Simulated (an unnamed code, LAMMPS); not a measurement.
## A ladder of settings on glassy 29TiO2-71Al2O3 (mol %) (137 atoms)

One fixed geometry of glassy 29TiO2-71Al2O3 (mol %) (137 atoms) is solved on a ladder of settings. A setting counts as converged where the r.m.s. difference of forces stays under 1 % of the r.m.s. force.

Main program and level: unnamed code; Kohn-Sham DFT, PBE, PAW (set soft_2), plane waves.

## 1. Set-up

The cell holds 137 atoms: 9 Ti, 44 Al and 84 O. Its edges and angles: a = 11.399 Å, b = 11.399 Å, c = 11.399 Å, α = 90.0°, β = 90.0°, γ = 90.0°. 137 atoms (9 Ti, 44 Al, 84 O) placed at random at 3.12 g/cm³, melted at 4000 K for 10 ps at fixed volume with the Morse and Coulomb pair potential with partial charges (Pedone, Malavasi, Menziani, Cormack and Segre, J. Phys. Chem. B 110, 11780 (2006)). Quenched from 4000 K to 300 K at 1000 K/ps and fixed volume, held 10 ps at zero pressure.

What the set-up can't give: The quench rate of 1000 K/ps is many orders above laboratory rates, so the cell is likely richer in defects and strain than a real sample. The network of bonds at the start is that of the classical potential that made the cell, and needn't be the one that DFT or experiment would give. Only the Γ point is sampled in the main run, in a cell whose shortest periodic width is 11 Å.

## 2. Making the structure

A classical potential makes the cell.

This step: classical MD, Morse and Coulomb pair potential with partial charges (Pedone, Malavasi, Menziani, Cormack and Segre, J. Phys. Chem. B 110, 11780 (2006)) (LAMMPS 22 Jul 2025 - Update 4).

in.lmp

```
# melt-quench of Ti9Al44O84
units metal
atom_style charge
boundary p p p
region box block 0 11.6433 0 11.6433 0 11.6433
create_box 3 box
mass 1 47.8670   # Ti
mass 2 26.9815   # Al
mass 3 15.9990   # O
create_atoms 1 random 9 154481 NULL overlap 1.5 maxtry 2000
create_atoms 2 random 44 154488 NULL overlap 1.5 maxtry 2000
create_atoms 3 random 84 154495 NULL overlap 1.5 maxtry 2000
pair_style hybrid/overlay pedone 5.5 coul/long 8.0
pair_coeff * * coul/long
pair_coeff 1 3 pedone 0.024235 2.254703 2.708943 1   # Ti-O
pair_coeff 2 3 pedone 0.361581 1.900442 2.164818 0.9   # Al-O
pair_coeff 3 3 pedone 0.042395 1.379316 3.618701 22   # O-O
set type 1 charge 2.4
set type 2 charge 1.8
set type 3 charge -1.2
kspace_style pppm 1.0e-4
neigh_modify delay 0 every 1 check yes
thermo_style custom step time temp pe press density
thermo_modify norm yes
timestep 0.002
thermo 100
min_style cg
minimize 1e-4 1e-4 200 2000
reset_timestep 0
velocity all create 4000 154482 mom yes dist gaussian
fix lim all nve/limit 0.05
fix lan all langevin 4000 4000 0.2 154483 zero yes
thermo 500
run 1000 post no
# [... 7 lines left out ...]
fix md all nvt temp 4000 300 0.2
run 1850 post no
unfix md
thermo 1666
fix md all npt temp 300 300 0.2 iso 0 0 2
run 5000 post no
unfix md
write_dump all custom glass.dump id type xs ys zs modify sort id
```

Run with:

```sh
$ lmp -in in.lmp -log none -nocite
```

Numbers of over 12 decimals in the logs are rounded to 6 here.

The log of the run:

```text
LAMMPS (22 Jul 2025 - Update 4)
Created orthogonal box = (0 0 0) to (11.6433 11.6433 11.6433)
Created 9 atoms
Created 44 atoms
Created 84 atoms
PPPM initialization ...
  G vector (1/distance) = 0.37625648
  grid = 12 12 12
  estimated relative force accuracy = 7.859375e-05
   Step          Time           Temp          PotEng         Press         Density
         0   0              0             -2.6549294      907082.73      3.1159603
        77   0.154          0             -13.812927     -26997.849      3.1159603
Minimization stats:
  Stopping criterion = energy tolerance
[... 17 lines left out ...]
[... 1 line left out ...]
   Step          Time           Temp          PotEng         Press         Density
[... 12 lines left out ...]
   Step          Time           Temp          PotEng         Press         Density
[... 1 line left out ...]
      8330   16.66          265.45372     -13.883243     -7031.6166      3.2383015
      9996   19.992         316.81159     -13.894768      6823.9216      3.3431973
     11662   23.324         300.72251     -13.901543     -10648.432      3.2985808
     12850   25.7           280.5807      -13.898687     -2675.7285      3.3209488
```

## 3. Plane-wave single point

The first run fixes the reference, at a cutoff of 420 eV.

input.yaml

```yaml
crystal:
  lattice:
    - [11.39863, 0.0, 0.0]
    - [0.0, 11.39863, 0.0]
    - [0.0, 0.0, 11.39863]
  atoms:
    - { symbol: Ti, position: [0.36174, 0.73831, 0.83618] }
    - { symbol: Ti, position: [0.07259, 0.92114, 0.37177] }
    - { symbol: Ti, position: [0.40918, 0.21958, 0.39244] }
    - { symbol: Ti, position: [0.80566, 0.57858, 0.201] }
    - { symbol: Ti, position: [0.045, 0.48888, 0.64255] }
    - { symbol: Ti, position: [0.99491, 0.81607, 0.87239] }
    - { symbol: Ti, position: [0.60049, 0.23115, 0.98804] }
    - { symbol: Ti, position: [0.41248, 0.79575, 0.36438] }
    - { symbol: Ti, position: [0.37993, 0.38249, 0.66579] }
    - { symbol: Al, position: [0.34007, 0.97208, 0.9771] }
    - { symbol: Al, position: [0.85414, 0.28708, 0.29124] }
    - { symbol: Al, position: [0.00921, 0.46286, 0.13659] }
    - { symbol: Al, position: [0.86211, 0.25629, 0.05543] }
    - { symbol: Al, position: [0.69273, 0.82327, 0.2791] }
    - { symbol: Al, position: [0.39348, 0.00489, 0.19988] }
    - { symbol: Al, position: [0.11777, 0.27602, 0.75446] }
    - { symbol: Al, position: [0.04593, 0.73152, 0.15565] }
    - { symbol: Al, position: [0.14977, 0.33008, 0.02962] }
    - { symbol: Al, position: [0.82733, 0.68829, 0.6769] }
    - { symbol: Al, position: [0.57891, 0.91136, 0.73963] }
    - { symbol: Al, position: [0.35851, 0.27514, 0.14425] }
    - { symbol: Al, position: [0.25572, 0.52283, 0.19906] }
    - { symbol: Al, position: [0.8349, 0.91074, 0.5093] }
    - { symbol: Al, position: [0.76423, 0.05836, 0.669] }
    - { symbol: Al, position: [0.13966, 0.79675, 0.63399] }
    - { symbol: Al, position: [0.70057, 0.10044, 0.17484] }
    - { symbol: Al, position: [0.35471, 0.2259, 0.86859] }
    - { symbol: Al, position: [0.39535, 0.4706, 0.95608] }
    - { symbol: Al, position: [0.95973, 0.13825, 0.42506] }
    - { symbol: Al, position: [0.53502, 0.63139, 0.18663] }
    - { symbol: Al, position: [0.75795, 0.97716, 0.92338] }
    - { symbol: Al, position: [0.14777, 0.09147, 0.15307] }
    [... 99 atom lines left out ...]
    - { symbol: O, position: [0.99915, 0.31901, 0.0595] }
    - { symbol: O, position: [0.70472, 0.33877, 0.33406] }
    - { symbol: O, position: [0.72297, 0.83184, 0.43121] }
    - { symbol: O, position: [0.72736, 0.33515, 0.01574] }
    - { symbol: O, position: [0.77014, 0.57199, 0.36462] }
    - { symbol: O, position: [0.87968, 0.79055, 0.58197] }
kpoints:
  mp_grid: { grid: [1, 1, 1] }
hamiltonian:
  xc: pbe
scf:
  occupations: { method: fixed }
output:
  forces: true
  stress: true
  populations: intrinsic
  dos:
    method: { smearing: { sigma: 0.15 } }
    de: 0.1
    projected: { site_lists: { Al: [Al], O: [O], Ti: [Ti] } }
  eigenvalues: true
  write_density: true
  write_potential: true
  volumetric_format: npy
```

Run with:

```sh
$ dft run input.yaml --threads 8 --pin off --max-ram 15872MiB --backend cpu --events-out ev --progress --plain --runs-dir out
```

The log of the run:

```text
Engine: dft, x86_64-unknown-linux-gnu
Pseudopotentials: kind: paw
Pseudopotential: Ti, paw, valence charge 12, recommended cutoff 420 eV (normal), Ti.paw
Pseudopotential: Al, paw, valence charge 3, recommended cutoff 420 eV (normal), Al.paw
Pseudopotential: O, paw, valence charge 6, recommended cutoff 420 eV (normal), O.paw
[... 5 lines on functional and potentials left out ...]
Crystal: 137 atoms, lattice volume = 1481.010 Å³
Basis set: ecut = 420 eV, 28887 PW (Γ), exchange–correlation on 160×160×160 points (8 copies of the dense FFT grid, shifted against one another)
Bands: 509, of which v1, the nominal top of the filled ones, is band 372 counted from 1 (371 counted from 0)
Symmetry: 1 space group operations
Space group: P1 (ITA 1), of the structure as read, at distance tolerance 1.1e-4 Å
k-points: 1
[... 7 lines on functional and potentials left out ...]
Initial density: superposition of atomic densities (neutral atoms: chi_scale 0, normalization atom), corrected by the library's trained network
Initial wavefunctions: pseudopotential atomic-orbital guess
Functional: x = pbe(κ = 0.804, μ = 0.219515), c = pbe(β = 0.066725)
SCF iter   1: F=—  HF=-93981.430043 eV  |F-HF|=—  |Δ(HF+E_count)|=         —  Δρ=3.91e-3  dr2=3.07e-1  ethr=1.77e-3  ⟨swp⟩=5.0  Hψ=1794  notcnv=0  defer=133
preconditioner: auto → Resta (q_TF=auto, 2.433 Å⁻¹)  ε∞=4.2  [insulator: Δε(μ)=2.015 eV  Ē_g=13.932 eV  n_scr=364 (ndim 8)  ℏωp=25.0 eV  f_vac=0.051  ε∞_Penn≈4.2]
SCF iter   2: F=—  HF=-93981.388768 eV  |F-HF|=—  |Δ(HF+E_count)|=   4.13e-2  Δρ=2.16e-3  dr2=7.20e-2  ethr=4.13e-5  ⟨swp⟩=2.0  Hψ=937  notcnv=0  defer=135
SCF iter   3: F=—  HF=-93981.386607 eV  |F-HF|=—  |Δ(HF+E_count)|=   2.16e-3  Δρ=1.20e-3  dr2=3.16e-2  ethr=9.68e-6  ⟨swp⟩=2.0  Hψ=750  notcnv=0  defer=135
SCF iter   4: F=—  HF=-93981.385220 eV  |F-HF|=—  |Δ(HF+E_count)|=   1.39e-3  Δρ=6.42e-4  dr2=8.12e-3  ethr=4.24e-6  ⟨swp⟩=2.0  Hψ=750  notcnv=0  defer=135
SCF iter   5: F=—  HF=-93981.384185 eV  |F-HF|=—  |Δ(HF+E_count)|=   1.03e-3  Δρ=2.26e-4  dr2=7.72e-4  ethr=1.09e-6  ⟨swp⟩=2.0  Hψ=748  notcnv=0  defer=133
SCF iter   6: F=—  HF=-93981.384305 eV  |F-HF|=—  |Δ(HF+E_count)|=   1.20e-4  Δρ=1.25e-4  dr2=2.35e-4  ethr=1.04e-7  ⟨swp⟩=2.0  Hψ=748  notcnv=0  defer=132
SCF iter   7: F=—  HF=-93981.384328 eV  |F-HF|=—  |Δ(HF+E_count)|=   2.27e-5  Δρ=5.62e-5  dr2=5.33e-5  ethr=3.16e-8  ⟨swp⟩=2.0  Hψ=748  notcnv=0  defer=131
SCF iter   8: F=—  HF=-93981.383735 eV  |F-HF|=—  |Δ(HF+E_count)|=   5.92e-4  Δρ=2.12e-5  dr2=7.44e-6  ethr=7.16e-9  ⟨swp⟩=2.0  Hψ=876  notcnv=0  defer=131
SCF iter   9: F=—  HF=-93981.383740 eV  |F-HF|=—  |Δ(HF+E_count)|=   4.90e-6  Δρ=1.15e-5  dr2=2.27e-6  ethr=1.00e-9  ⟨swp⟩=2.0  Hψ=730  notcnv=0  defer=131
SCF iter  10: F=—  HF=-93981.383741 eV  |F-HF|=—  |Δ(HF+E_count)|=   9.90e-7  Δρ=6.75e-6  dr2=7.94e-7  ethr=3.05e-10  ⟨swp⟩=2.0  Hψ=743  notcnv=0  defer=131
SCF iter  11: F=-93981.383741 eV  HF=-93981.383741 eV  |F-HF|=4.46e-8  |Δ(HF+E_count)|=   1.58e-7  Δρ=2.45e-6  dr2=9.33e-8  ethr=1.34e-11  ⟨swp⟩=19.0  Hψ=4582  notcnv=0
SCF 1 converged in 11 iterations: F = -93981.383741 eV  dr2 = 9.33e-8
  greatest PAW one-centre occupation: 0.999 electrons in one spin orbital (limit 2), on the Ti atom at site 2 (counted from 0), in its partial waves of l = 0
SCF converged after 11 iterations
Free energy (F): -93981.383741 eV
Harris-Foulkes:  -93981.383741 eV  (|F-HF|=4.46e-8)
Internal energy: -93981.383741 eV  (E = F + TS)
E sigma→0 (E₀):  -93981.383741 eV
Fermi energy:    6.508069 eV
--- Per-component energies (eV) ---
  E_band       = -2862.420827
  E_kinetic    = 18605.134304
  E_local      = -48929.668946  (includes V_loc(G=0)·N_el)
  E_nonlocal   = 4503.020278
  E_hartree    = 19064.450971
  E_xc         = -8937.976125
  E_vxc        = -10430.359276  (∫ρ·V_xc dr)
  E_paw        = -43317.093494  (= ΣΔE_a)
  E_vpaw       = -4739.661090  (= ΣTr[D̂ρ^β])
  E_aug_tail   = 0.212574  (compensation charges beyond the density's cutoff)
  E_ewald      = -34969.463304
  E_smearing   = -0.000000  (= −TS)
  E_closure    = -0.000000  (closes the sum)
  Σ components = -93981.383741   (vs F -93981.383741, Δ=0.00e0)
--- Forces (eV/Å), atoms counted from 1 ---
  atom   1  Ti    -0.51752988     0.66220163     0.15015036
  atom   2  Ti    -1.70008150    -2.60866357     0.39306595
  atom   3  Ti    -1.44385298     0.01006920     1.46361451
  atom   4  Ti    -1.50495619    -0.71762649     1.79473251
  atom   5  Ti    -1.84057900     1.46589831     1.45082547
  atom   6  Ti     1.27389868    -2.31948627     2.66104961
  atom   7  Ti    -0.60413464     0.39634991    -0.41002220
  atom   8  Ti     0.02211545    -0.54809596     1.44430391
  atom   9  Ti    -1.26063448     0.26249717    -0.05723568
  atom  10  Al     1.04216413    -0.10133070    -1.43797917
  atom  11  Al    -1.18214793     0.38495510     0.54294207
  atom  12  Al    -0.66182398    -1.04047201    -0.98966262
  atom  13  Al    -0.00647363     1.13868024    -2.12417870
  atom  14  Al    -0.77132139     0.95816530     0.42307641
[...]
atom 136  O      1.35485800     0.64046312    -1.09095291
  atom 137  O      0.87056230    -1.26957976    -0.05206403
  max |Σ_I F_I| component: 5.46e-5 eV/Å
--- Stress (GPa, compression-positive) ---
       12.220422       0.166029       0.529269
        0.166017      11.992814       1.328430
        0.529282       1.328421       9.337332
  P = ⅓ Tr σ = 11.1835 GPa (111.835 kbar)
--- Band table (eV) ---
  k-point 0: bands = ["-51.4707", "-50.9001", "-50.8899", "-50.7068", [... 493 levels ...], "16.1811", "16.1953", "16.2519", "16.3321", "16.3557", "16.3907", "16.4295", "16.4943", "16.5152", "16.5579", "16.6048", "16.6339"]
--- intrinsic populations: 137 sites ---
  site symbol       q [e]
     0     Ti     10.5292
     1     Ti     10.6493
     2     Ti     10.5610
[...]
136      O      6.9618
  spilling = -0.000000 (of n_electrons = 744.000000)
```

Wall time 16 s (8 threads of Intel Xeon Platinum 8488C (Sapphire Rapids), shared host); peak memory 2.4 GiB.

The column dr2 measures how far the density is from self-consistency, as an energy; F and HF (Harris–Foulkes) agree once it is small.

Numbers from this run:

| Item | Value |
| --- | --- |
| free energy | -93981.3837 eV |
| free energy per atom | -685.9955 eV/atom |
| SCF cycles | 11 |
| pressure | 11.18 GPa |
| r.m.s. force component | 1.031 eV/Å |
| longest force | 4.22 eV/Å |
| Fermi energy | 6.508 eV |
| gap (highest filled to lowest empty level) | 1.751 eV |

The r.m.s. force component of 1.0 eV/Å and the pressure of 11 GPa set the scale for the differences below.

(Part 1 of 4 ends here.)

[Logs are printed without paths, hosts, clocks, repeated set-up lines and the standing remarks that a program may print on its own settings, such as how far it seeks lower states.]

[Hosts, paths, dates, database ids (printed as entryN), source tags and the programs' standing remarks are cut or masked in the printed files.]
